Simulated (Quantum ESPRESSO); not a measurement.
# Angle-resolved view of monolayer P, strain +3 %, part 3 of 5

How far below the vacuum do the levels of monolayer P, strain +3 % lie, and where along the normal do they sit?

Quantum ESPRESSO 7.5; DFT, PBEsol, plane waves, ultrasoft GBRV pseudopotentials, scalar-relativistic.

So far: The starting structure; Relaxation; Self-consistent run; Planar potential and vacuum level.

### 5. Projected DOS and spectra

projwfc.x splits the states by atom and shell, which the spectra need, since each shell has its own cross section.

Contents of projwfc.in:

```
&projwfc
  prefix = 'pes'
  outdir = './tmp'
  filpdos = 'pes'
  ngauss = 0
  degauss = 0.00882
  DeltaE = 0.05
  Emin = -30.99
  Emax = 11.01
/
```

Run with:

```sh
OMP_NUM_THREADS=1 mpirun -n 4 projwfc.x -in projwfc.in > projwfc.out
```

Log:

```text
[banner, memory and clock lines left out]
Program PROJWFC v.7.5 starts

          URL

     ./tmp/pes.save/

     IMPORTANT: XC functional enforced from input :
     Exchange-correlation= PBESOL
                           (   1   4  10   8   0   0   0)
     Any further DFT definition will be discarded
     Please, verify this is what you really want

     negative rho (up, down):  3.030E-04 0.000E+00

     Gaussian broadening (read from input): ngauss,degauss=   0    0.008820

     Calling projwave ....
     one sub-group per band group will be used

     linear algebra parallelized on   4 procs

  Problem Sizes
  natomwfc =           16
  nx       =            8
  nbnd     =           18
  nkstot   =           20
  npwx     =         1945
  nkb      =           72

     Atomic states used for projection
     (read from pseudopotential files):

     state #   1: atom   1 (P  ), wfc  1 (l=0 m= 1)
     state #   2: atom   1 (P  ), wfc  2 (l=1 m= 1)
     state #   3: atom   1 (P  ), wfc  2 (l=1 m= 2)
     state #   4: atom   1 (P  ), wfc  2 (l=1 m= 3)
     state #   5: atom   2 (P  ), wfc  1 (l=0 m= 1)
     state #   6: atom   2 (P  ), wfc  2 (l=1 m= 1)
     state #   7: atom   2 (P  ), wfc  2 (l=1 m= 2)
     state #   8: atom   2 (P  ), wfc  2 (l=1 m= 3)
     state #   9: atom   3 (P  ), wfc  1 (l=0 m= 1)
     state #  10: atom   3 (P  ), wfc  2 (l=1 m= 1)
     state #  11: atom   3 (P  ), wfc  2 (l=1 m= 2)
     state #  12: atom   3 (P  ), wfc  2 (l=1 m= 3)
     state #  13: atom   4 (P  ), wfc  1 (l=0 m= 1)
     state #  14: atom   4 (P  ), wfc  2 (l=1 m= 1)
     state #  15: atom   4 (P  ), wfc  2 (l=1 m= 2)
     state #  16: atom   4 (P  ), wfc  2 (l=1 m= 3)

 k =   0.0000000000  0.0000000000  0.0000000000
==== e(   1) =   -16.46668 eV ====
     psi = 0.222*[#   1]+0.222*[#   5]+0.222*[#   9]+0.222*[#  13]+0.023*[#   2]
          +0.023*[#   6]+0.023*[#  10]+0.023*[#  14]+0.005*[#   3]+0.005*[#   7]
          +0.005*[#  11]+0.005*[#  15]
    |psi|^2 = 0.998
==== e(   2) =   -13.80536 eV ====
     psi = 0.196*[#   1]+0.196*[#   5]+0.196*[#   9]+0.196*[#  13]+0.035*[#   3]
          +0.035*[#   7]+0.035*[#  11]+0.035*[#  15]+0.017*[#   2]+0.017*[#   6]
          +0.017*[#  10]+0.017*[#  14]
    |psi|^2 = 0.993
==== e(   3) =   -10.71177 eV ====
     psi = 0.169*[#   1]+0.169*[#   5]+0.169*[#   9]+0.169*[#  13]+0.047*[#   3]
          +0.047*[#   7]+0.047*[#  11]+0.047*[#  15]+0.032*[#   2]+0.032*[#   6]
          +0.032*[#  10]+0.032*[#  14]
    |psi|^2 = 0.993
==== e(   4) =    -7.13845 eV ====
     psi = 0.182*[#   2]+0.182*[#   6]+0.182*[#  10]+0.182*[#  14]+0.051*[#   3]
          +0.051*[#   7]+0.051*[#  11]+0.051*[#  15]+0.011*[#   1]+0.011*[#   5]
          +0.011*[#   9]+0.011*[#  13]
    |psi|^2 = 0.975
==== e(   5) =    -6.06370 eV ====
     psi = 0.179*[#   1]+0.179*[#   5]+0.179*[#   9]+0.179*[#  13]+0.044*[#   3]
          +0.044*[#   7]+0.044*[#  11]+0.044*[#  15]+0.025*[#   2]+0.025*[#   6]
          +0.025*[#  10]+0.025*[#  14]
    |psi|^2 = 0.995
==== e(   6) =    -6.00748 eV ====
     psi = 0.159*[#   3]+0.159*[#   7]+0.159*[#  11]+0.159*[#  15]+0.078*[#   2]
          +0.078*[#   6]+0.078*[#  10]+0.078*[#  14]+0.007*[#   1]+0.007*[#   5]
          +0.007*[#   9]+0.007*[#  13]
    |psi|^2 = 0.978
==== e(   7) =    -5.38175 eV ====
     psi = 0.245*[#   4]+0.245*[#   8]+0.245*[#  12]+0.245*[#  16]
    |psi|^2 = 0.981
==== e(   8) =    -3.64842 eV ====
     psi = 0.241*[#   4]+0.241*[#   8]+0.241*[#  12]+0.241*[#  16]
    |psi|^2 = 0.964
==== e(   9) =    -3.08205 eV ====
     psi = 0.186*[#   3]+0.186*[#   7]+0.186*[#  11]+0.186*[#  15]+0.041*[#   2]
          +0.041*[#   6]+0.041*[#  10]+0.041*[#  14]+0.017*[#   1]+0.017*[#   5]
          +0.017*[#   9]+0.017*[#  13]
    |psi|^2 = 0.978
==== e(  10) =    -1.52829 eV ====
     psi = 0.197*[#   2]+0.197*[#   6]+0.197*[#  10]+0.197*[#  14]+0.029*[#   3]
          +0.029*[#   7]+0.029*[#  11]+0.029*[#  15]+0.011*[#   1]+0.011*[#   5]
          +0.011*[#   9]+0.011*[#  13]
    |psi|^2 = 0.949
==== e(  11) =    -0.51513 eV ====
     psi = 0.143*[#   2]+0.143*[#   6]+0.143*[#  10]+0.143*[#  14]+0.050*[#   3]
          +0.050*[#   7]+0.050*[#  11]+0.050*[#  15]+0.039*[#   1]+0.039*[#   5]
          +0.039*[#   9]+0.039*[#  13]
    |psi|^2 = 0.929
==== e(  12) =    -0.51172 eV ====
     psi = 0.107*[#   3]+0.107*[#   7]+0.107*[#  11]+0.107*[#  15]+0.054*[#   1]
          +0.054*[#   5]+0.054*[#   9]+0.054*[#  13]+0.017*[#   2]+0.017*[#   6]
          +0.017*[#  10]+0.017*[#  14]
    |psi|^2 = 0.713
==== e(  13) =     0.51295 eV ====
     psi = 0.172*[#   3]+0.172*[#   7]+0.172*[#  11]+0.172*[#  15]+0.043*[#   1]
          +0.043*[#   5]+0.043*[#   9]+0.043*[#  13]
    |psi|^2 = 0.866
==== e(  14) =     1.42824 eV ====
     psi = 0.241*[#   4]+0.241*[#   8]+0.241*[#  12]+0.241*[#  16]
    |psi|^2 = 0.963
==== e(  15) =     2.96092 eV ====
     psi = 0.001*[#   3]+0.001*[#   7]+0.001*[#  11]+0.001*[#  15]
    |psi|^2 = 0.009
==== e(  16) =     3.00229 eV ====
     psi = 0.002*[#   3]+0.002*[#   7]+0.002*[#  11]+0.002*[#  15]
    |psi|^2 = 0.012
[...]
psi = 0.002*[#   3]+0.002*[#   7]+0.002*[#  11]+0.002*[#  15]
[...]
psi = 0.243*[#   4]+0.243*[#   8]+0.243*[#  12]+0.243*[#  16]
[...]
k =   0.0000000000  0.1650622614  0.0000000000
[...]
psi = 0.211*[#   1]+0.211*[#   5]+0.211*[#   9]+0.211*[#  13]+0.022*[#   2]
          +0.022*[#   6]+0.022*[#  10]+0.022*[#  14]+0.012*[#   4]+0.012*[#   8]
          +0.012*[#  12]+0.012*[#  16]+0.004*[#   3]+0.004*[#   7]+0.004*[#  11]
          +0.004*[#  15]
[...]
psi = 0.190*[#   1]+0.190*[#   5]+0.190*[#   9]+0.190*[#  13]+0.034*[#   3]
          +0.034*[#   7]+0.034*[#  11]+0.034*[#  15]+0.016*[#   2]+0.016*[#   6]
          +0.016*[#  10]+0.016*[#  14]+0.009*[#   4]+0.009*[#   8]+0.009*[#  12]
          +0.009*[#  16]
[...]
psi = 0.175*[#   1]+0.175*[#   5]+0.175*[#   9]+0.175*[#  13]+0.037*[#   3]
          +0.037*[#   7]+0.037*[#  11]+0.037*[#  15]+0.031*[#   2]+0.031*[#   6]
          +0.031*[#  10]+0.031*[#  14]+0.006*[#   4]+0.006*[#   8]+0.006*[#  12]
          +0.006*[#  16]
[...]
psi = 0.180*[#   2]+0.180*[#   6]+0.180*[#  10]+0.180*[#  14]+0.052*[#   3]
[...]
+0.003*[#  16]
[...]
psi = 0.180*[#   1]+0.180*[#   5]+0.180*[#   9]+0.180*[#  13]+0.031*[#   4]
[...]
+0.016*[#  15]
[...]
+0.001*[#  10]+0.001*[#  14]
[...]
+0.007*[#   9]+0.007*[#  13]
[...]
+0.004*[#  14]
[...]
+0.001*[#  16]
[...]
+0.010*[#  11]+0.010*[#  15]
[...]
+0.037*[#   9]+0.037*[#  13]
[...]
+0.006*[#  11]+0.006*[#  15]
[...]
+0.002*[#  14]
[...]
+0.039*[#   9]+0.039*[#  13]
[...]
psi = 0.001*[#   3]+0.001*[#   7]+0.001*[#  11]+0.001*[#  15]
[...]
+0.006*[#   5]+0.006*[#   9]+0.006*[#  13]
[...]
k =   0.0000000000  0.3301245227  0.0000000000
[...]
+0.003*[#  15]
[...]
+0.013*[#  14]
[...]
+0.015*[#  15]
[...]
+0.003*[#  13]
[...]
+0.004*[#  13]
[...]
+0.016*[#  14]
[...]
+0.021*[#  16]
[...]
+0.001*[#  16]
[...]
psi = 0.001*[#   3]+0.001*[#   7]+0.001*[#  11]+0.001*[#  15]
[...]
+0.002*[#   7]+0.002*[#  11]+0.002*[#  15]
[...]
k =   0.0000000000  0.4951867841  0.0000000000
[...]
+0.001*[#   7]+0.001*[#  11]+0.001*[#  15]
[...]
+0.002*[#   7]+0.002*[#  11]+0.002*[#  15]
[...]
k =   0.0000000000 -0.6602490455  0.0000000000
[...]
+0.003*[#   5]+0.003*[#   9]+0.003*[#  13]
[...]
+0.003*[#   5]+0.003*[#   9]+0.003*[#  13]
[...]
k =   0.1666666667  0.0000000000  0.0000000000
[...]
psi = 0.245*[#   4]+0.245*[#   8]+0.245*[#  12]+0.245*[#  16]
[...]
psi = 0.241*[#   4]+0.241*[#   8]+0.241*[#  12]+0.241*[#  16]
[...]
+0.059*[#   5]+0.059*[#   9]+0.059*[#  13]
[...]
psi = 0.238*[#   4]+0.238*[#   8]+0.238*[#  12]+0.238*[#  16]
[...]
+0.001*[#   6]+0.001*[#  10]+0.001*[#  14]
[...]
psi = 0.219*[#   4]+0.219*[#   8]+0.219*[#  12]+0.219*[#  16]
[...]
k =   0.1666666667  0.1650622614  0.0000000000
[...]
+0.002*[#   6]+0.002*[#  10]+0.002*[#  14]
[...]
k =   0.1666666667  0.3301245227  0.0000000000
[...]
k =   0.1666666667  0.4951867841  0.0000000000
[...]
k =   0.1666666667 -0.6602490455  0.0000000000
[...]
k =   0.3333333333  0.0000000000  0.0000000000
[...]
psi = 0.245*[#   4]+0.245*[#   8]+0.245*[#  12]+0.245*[#  16]
[...]
psi = 0.242*[#   4]+0.242*[#   8]+0.242*[#  12]+0.242*[#  16]
[...]
psi = 0.234*[#   4]+0.234*[#   8]+0.234*[#  12]+0.234*[#  16]
[...]
psi = 0.220*[#   4]+0.220*[#   8]+0.220*[#  12]+0.220*[#  16]
[...]
psi = 0.002*[#   3]+0.002*[#   7]+0.002*[#  11]+0.002*[#  15]
[...]
k =   0.3333333333  0.1650622614  0.0000000000
[...]
+0.001*[#   6]+0.001*[#  10]+0.001*[#  14]
[...]
k =   0.3333333333  0.3301245227  0.0000000000
[...]
psi = 0.003*[#   2]+0.003*[#   6]+0.003*[#  10]+0.003*[#  14]
[...]
k =   0.3333333333  0.4951867841  0.0000000000
[...]
k =   0.3333333333 -0.6602490455  0.0000000000
[...]
k =  -0.5000000000  0.0000000000  0.0000000000
[...]
psi = 0.244*[#   4]+0.244*[#   8]+0.244*[#  12]+0.244*[#  16]
[...]
psi = 0.244*[#   4]+0.244*[#   8]+0.244*[#  12]+0.244*[#  16]
[...]
psi = 0.228*[#   4]+0.228*[#   8]+0.228*[#  12]+0.228*[#  16]
[...]
psi = 0.228*[#   4]+0.228*[#   8]+0.228*[#  12]+0.228*[#  16]
[...]
k =  -0.5000000000  0.1650622614  0.0000000000
[...]
k =  -0.5000000000  0.3301245227  0.0000000000
[...]
k =  -0.5000000000  0.4951867841  0.0000000000
[...]
+0.031*[#  12]+0.031*[#  16]
[...]
+0.031*[#  12]+0.031*[#  16]
[...]
k =  -0.5000000000 -0.6602490455  0.0000000000
[...]
+0.021*[#  10]+0.021*[#  14]
[...]
+0.021*[#  10]+0.021*[#  14]
[...]
+0.068*[#  10]+0.068*[#  14]
[...]
+0.068*[#  10]+0.068*[#  14]
[...]
+0.022*[#  16]
[...]
+0.022*[#  16]
[...]
==== e(  11) =     0.85557 eV ====
     psi = 0.138*[#   2]+0.138*[#   6]+0.138*[#  10]+0.138*[#  14]+0.030*[#   1]
[...]
+0.006*[#  15]
    |psi|^2 = 0.741
==== e(  12) =     0.85557 eV ====
     psi = 0.138*[#   2]+0.138*[#   6]+0.138*[#  10]+0.138*[#  14]+0.030*[#   1]
[...]
+0.006*[#  15]
    |psi|^2 = 0.741
==== e(  13) =     2.46791 eV ====
     psi = 0.117*[#   3]+0.117*[#   7]+0.117*[#  11]+0.117*[#  15]+0.094*[#   4]
[...]
+0.007*[#   9]+0.007*[#  13]
    |psi|^2 = 0.867
==== e(  14) =     2.46791 eV ====
     psi = 0.117*[#   3]+0.117*[#   7]+0.117*[#  11]+0.117*[#  15]+0.094*[#   4]
[...]
+0.007*[#   9]+0.007*[#  13]
    |psi|^2 = 0.867
==== e(  15) =     3.95598 eV ====
     psi = 0.053*[#   4]+0.053*[#   8]+0.053*[#  12]+0.053*[#  16]+0.036*[#   3]
          +0.036*[#   7]+0.036*[#  11]+0.036*[#  15]+0.005*[#   1]+0.005*[#   5]
          +0.005*[#   9]+0.005*[#  13]+0.001*[#   2]+0.001*[#   6]+0.001*[#  10]
          +0.001*[#  14]
    |psi|^2 = 0.384
==== e(  16) =     3.95598 eV ====
     psi = 0.053*[#   4]+0.053*[#   8]+0.053*[#  12]+0.053*[#  16]+0.036*[#   3]
          +0.036*[#   7]+0.036*[#  11]+0.036*[#  15]+0.005*[#   1]+0.005*[#   5]
          +0.005*[#   9]+0.005*[#  13]+0.001*[#   2]+0.001*[#   6]+0.001*[#  10]
          +0.001*[#  14]
    |psi|^2 = 0.384
==== e(  17) =     4.72779 eV ====
     psi = 0.045*[#   2]+0.045*[#   6]+0.045*[#  10]+0.045*[#  14]+0.005*[#   3]
          +0.005*[#   7]+0.005*[#  11]+0.005*[#  15]+0.001*[#   4]+0.001*[#   8]
          +0.001*[#  12]+0.001*[#  16]+0.001*[#   1]+0.001*[#   5]+0.001*[#   9]
          +0.001*[#  13]
    |psi|^2 = 0.211
==== e(  18) =     4.72779 eV ====
     psi = 0.045*[#   2]+0.045*[#   6]+0.045*[#  10]+0.045*[#  14]+0.005*[#   3]
          +0.005*[#   7]+0.005*[#  11]+0.005*[#  15]+0.001*[#   4]+0.001*[#   8]
          +0.001*[#  12]+0.001*[#  16]+0.001*[#   1]+0.001*[#   5]+0.001*[#   9]
          +0.001*[#  13]
    |psi|^2 = 0.211

Lowdin Charges:

     Atom #   1: total charge =   4.9188, s =  1.6387,
     Atom #   1: total charge =   4.9188, p =  3.2801, pz=  1.2031, px=  1.1136, py=  0.9634,
     Atom #   2: total charge =   4.9188, s =  1.6387,
     Atom #   2: total charge =   4.9188, p =  3.2801, pz=  1.2031, px=  1.1136, py=  0.9634,
     Atom #   3: total charge =   4.9188, s =  1.6387,
     Atom #   3: total charge =   4.9188, p =  3.2801, pz=  1.2031, px=  1.1136, py=  0.9634,
     Atom #   4: total charge =   4.9188, s =  1.6387,
     Atom #   4: total charge =   4.9188, p =  3.2801, pz=  1.2031, px=  1.1136, py=  0.9634,
     Spilling Parameter:   0.0162
```

Elapsed: 0.93 s, on 4 MPI ranks of Arm Neoverse V1, shared host; 3.5 s of CPU time.

Numbers from this step:

```
zero of energy                                 : valence-band maximum
gap from the DOS mesh                          : 1.013 eV
share of occupied states in no projected shell : 0.0156 of the occupied states in the window
```

The DOS has structure finer than the step of the table below, so its rows give means over 0.5 eV, whole bins alone (the curve runs from -15.3 to 5.03 eV). Peaks (eV: height): total -4.97: 3.61, -3.27: 4.09, 2.23: 3.85, 2.73: 5.46, 3.13: 3.62, 3.63: 3.92, 4.53: 4.21; P 3p -5.07: 3.21, -3.27: 3.53, -2.87: 2.88, -1.47: 3.03, 2.73: 4.26, 3.13: 2.81, 3.63: 2.95; P 3s -14.17: 1.20, -13.67: 1.04, -12.97: 1.21, -12.37: 2.06, -9.77: 1.31, -9.27: 1.71, -8.47: 0.972.

Table of DOS by E, zero at the valence-band maximum; means over each step; values in states/eV/cell:

| E (eV) | total | P 3p | P 3s |
| --- | --- | --- | --- |
| -15.0 | 0.324 | 0.0460 | 0.278 |
| -14.5 | 0.823 | 0.157 | 0.663 |
| -14.0 | 0.844 | 0.197 | 0.644 |
| -13.5 | 1.03 | 0.267 | 0.756 |
| -13.0 | 1.19 | 0.301 | 0.881 |
| -12.5 | 1.45 | 0.365 | 1.08 |
| -12.0 | 1.53 | 0.373 | 1.15 |
| -11.5 | 0.606 | 0.162 | 0.440 |
| -11.0 | 0.244 | 0.0730 | 0.169 |
| -10.5 | 0.424 | 0.153 | 0.268 |
| -10.0 | 0.867 | 0.317 | 0.540 |
| -9.5 | 1.69 | 0.622 | 1.05 |
| -9.0 | 1.24 | 0.482 | 0.750 |
| -8.5 | 1.09 | 0.466 | 0.615 |
| -8.0 | 0.566 | 0.229 | 0.331 |
| -7.5 | 0.775 | 0.377 | 0.388 |
| -7.0 | 0.150 | 0.0679 | 0.0802 |
| -6.5 | 0.618 | 0.318 | 0.292 |
| -6.0 | 0.912 | 0.749 | 0.147 |
| -5.5 | 1.95 | 1.83 | 0.0856 |
| -5.0 | 2.96 | 2.66 | 0.239 |
| -4.5 | 1.66 | 1.35 | 0.275 |
| -4.0 | 1.96 | 1.62 | 0.301 |
| -3.5 | 2.46 | 2.14 | 0.275 |
| -3.0 | 2.95 | 2.62 | 0.271 |
| -2.5 | 1.32 | 1.19 | 0.103 |
| -2.0 | 1.56 | 1.31 | 0.207 |
| -1.5 | 3.26 | 2.76 | 0.421 |
| -1.0 | 2.53 | 2.17 | 0.305 |
| -0.5 | 0.753 | 0.645 | 0.0832 |
| 0.0 | 0.252 | 0.224 | 0.0188 |
| 0.5 | 0.00180 | 0.00132 | 2.5e-4 |
| 1.0 | 0.924 | 0.640 | 0.150 |
| 1.5 | 2.12 | 1.49 | 0.367 |
| 2.0 | 3.26 | 2.47 | 0.394 |
| 2.5 | 3.86 | 2.78 | 0.440 |
| 3.0 | 3.44 | 2.69 | 0.258 |
| 3.5 | 2.75 | 2.06 | 0.158 |
| 4.0 | 1.46 | 1.11 | 0.107 |
| 4.5 | 2.84 | 1.61 | 0.147 |

This run's widths, added to any smearing of the DOS itself: Gaussian 0.1 eV, Lorentzian 0.05 eV plus 0.08 an eV of depth. The intensity by binding energy, zero at the valence-band maximum; values in % of the maximum within 13 eV:

| binding energy (eV) | 21.2 eV | 100 eV | 1486.7 eV | 8047.8 eV | 9251.7 eV |
| --- | --- | --- | --- | --- | --- |
| -1.0 | 1.35 | 1.50 | 1.82 | 1.35 | 1.33 |
| -0.5 | 2.04 | 2.20 | 2.52 | 1.78 | 1.75 |
| 0.0 | 14.1 | 13.8 | 12.5 | 6.80 | 6.58 |
| 0.5 | 25.3 | 25.2 | 24.8 | 14.9 | 14.5 |
| 1.0 | 78.0 | 77.6 | 76.1 | 45.7 | 44.5 |
| 1.5 | 98.0 | 98.0 | 98.1 | 60.3 | 58.8 |
| 2.0 | 51.4 | 51.8 | 53.2 | 33.6 | 32.8 |
| 2.5 | 48.9 | 47.4 | 43.0 | 23.1 | 22.4 |
| 3.0 | 86.3 | 83.9 | 76.8 | 41.9 | 40.6 |
| 3.5 | 73.2 | 72.4 | 70.1 | 41.3 | 40.2 |
| 4.0 | 59.1 | 60.4 | 64.0 | 41.9 | 41.0 |
| 4.5 | 56.2 | 57.5 | 60.9 | 39.8 | 39.0 |
| 5.0 | 76.6 | 74.6 | 68.5 | 37.5 | 36.3 |
| 5.5 | 57.7 | 55.7 | 49.4 | 25.7 | 24.8 |
| 6.0 | 32.7 | 34.4 | 38.6 | 26.8 | 26.3 |
| 6.5 | 17.6 | 22.5 | 36.2 | 32.3 | 32.1 |
| 7.0 | 11.7 | 16.7 | 30.3 | 28.6 | 28.5 |
| 7.5 | 14.5 | 22.2 | 43.7 | 42.6 | 42.4 |
| 8.0 | 14.7 | 24.3 | 51.0 | 50.9 | 50.8 |
| 8.5 | 17.9 | 30.5 | 65.8 | 66.3 | 66.2 |
| 9.0 | 19.8 | 35.5 | 79.3 | 80.8 | 80.7 |
| 9.5 | 21.1 | 39.0 | 89.0 | 91.2 | 91.1 |
| 10.0 | 14.4 | 28.5 | 65.5 | 67.3 | 67.3 |
| 10.5 | 8.30 | 19.8 | 46.6 | 48.2 | 48.2 |
| 11.0 | 4.91 | 18.8 | 46.3 | 48.5 | 48.5 |
| 11.5 | - | 25.0 | 63.5 | 67.2 | 67.2 |
| 12.0 | - | 34.0 | 88.1 | 93.7 | 93.7 |
| 12.5 | - | 34.8 | 90.4 | 96.3 | 96.3 |
| 13.0 | - | 30.6 | 79.5 | 84.6 | 84.6 |
| 13.5 | - | 27.2 | 71.0 | 75.7 | 75.7 |
| 14.0 | - | 23.6 | 62.4 | 66.7 | 66.7 |
| 14.5 | - | 19.2 | 51.6 | 55.5 | 55.5 |
| 15.0 | - | 12.5 | 33.8 | 36.4 | 36.4 |

Maxima picked by a test of local sharpness, so broad peaks and shoulders can be missing; peaks within 0.45 eV of a curve's cut are left out. Valence peaks, by row:

| photon energy (eV) | binding energy (eV) | height (% of the maximum within 13 eV) | main shell | its share (%) |
| --- | --- | --- | --- | --- |
| 21.2 | 9.299 | 22.05 | P 3p | 76.98 |
| 21.2 | 8.449 | 17.98 | P 3p | 80.15 |
| 21.2 | 7.449 | 14.61 | P 3p | 84.66 |
| 21.2 | 4.949 | 77.59 | P 3p | 97.9 |
| 21.2 | 3.249 | 91.79 | P 3p | 97.66 |
| 21.2 | 1.399 | 100 | P 3p | 97.19 |
| 21.2 | 0.04871 | 16.77 | P 3p | 98.09 |
| 100 | 12.3 | 36.19 | P 3s | 73.63 |
| 100 | 9.299 | 40.4 | P 3s | 61.28 |
| 100 | 7.499 | 22.3 | P 3p | 50.25 |
| 100 | 4.949 | 75.76 | P 3p | 89.76 |
| 100 | 3.849 | 62.28 | P 3p | 85.73 |
| 100 | 3.249 | 90.29 | P 3p | 88.84 |
| 100 | 1.399 | 100 | P 3p | 86.94 |
| 100 | 0.04871 | 16.31 | P 3p | 90.37 |
| 1487 | 12.3 | 93.95 | P 3s | 93.34 |
| 1487 | 9.349 | 91.74 | P 3s | 88.86 |
| 1487 | 6.249 | 39.92 | P 3s | 67.29 |
| 1487 | 4.899 | 70.41 | P 3p | 62.81 |
| 1487 | 3.899 | 64.6 | P 3p | 53.84 |
| 1487 | 3.299 | 86.15 | P 3p | 60.85 |
| 1487 | 1.399 | 100 | P 3p | 57.04 |
| 1487 | 0.04871 | 14.84 | P 3p | 65.16 |
| 8048 | 12.3 | 100 | P 3s | 98.56 |
| 8048 | 9.349 | 93.97 | P 3s | 97.5 |
| 8048 | 6.299 | 33.65 | P 3s | 91.6 |
| 8048 | 4.849 | 39.74 | P 3s | 74.97 |
| 8048 | 3.999 | 41.91 | P 3s | 81.57 |
| 8048 | 3.299 | 49.95 | P 3s | 75.9 |
| 8048 | 1.349 | 61.45 | P 3s | 78.85 |
| 8048 | 0.09871 | 8.127 | P 3s | 73.28 |
| 9252 | 12.3 | 100 | P 3s | 98.74 |
| 9252 | 9.349 | 93.85 | P 3s | 97.8 |
| 9252 | 6.299 | 33.36 | P 3s | 92.56 |
| 9252 | 4.849 | 38.57 | P 3s | 77.36 |
| 9252 | 4.049 | 41.04 | P 3s | 83.84 |
| 9252 | 3.299 | 48.55 | P 3s | 78.23 |
| 9252 | 1.349 | 59.94 | P 3s | 80.97 |
| 9252 | 0.09871 | 7.872 | P 3s | 75.79 |

[end of part 3 of 5]

[Logs are printed without paths, hosts, clocks, repeated set-up lines and the standing remarks that a program may print on its own settings, such as how far it seeks lower states.]

[Hosts, paths, dates, database ids (printed as entryN), source tags and the programs' standing remarks are cut or masked in the printed files.]

[Maps of the electrostatic potential energy from the unnamed code leave out the sawtooth potential of an applied field or a dipole correction, so their vacuum need not be flat; work functions include it.]
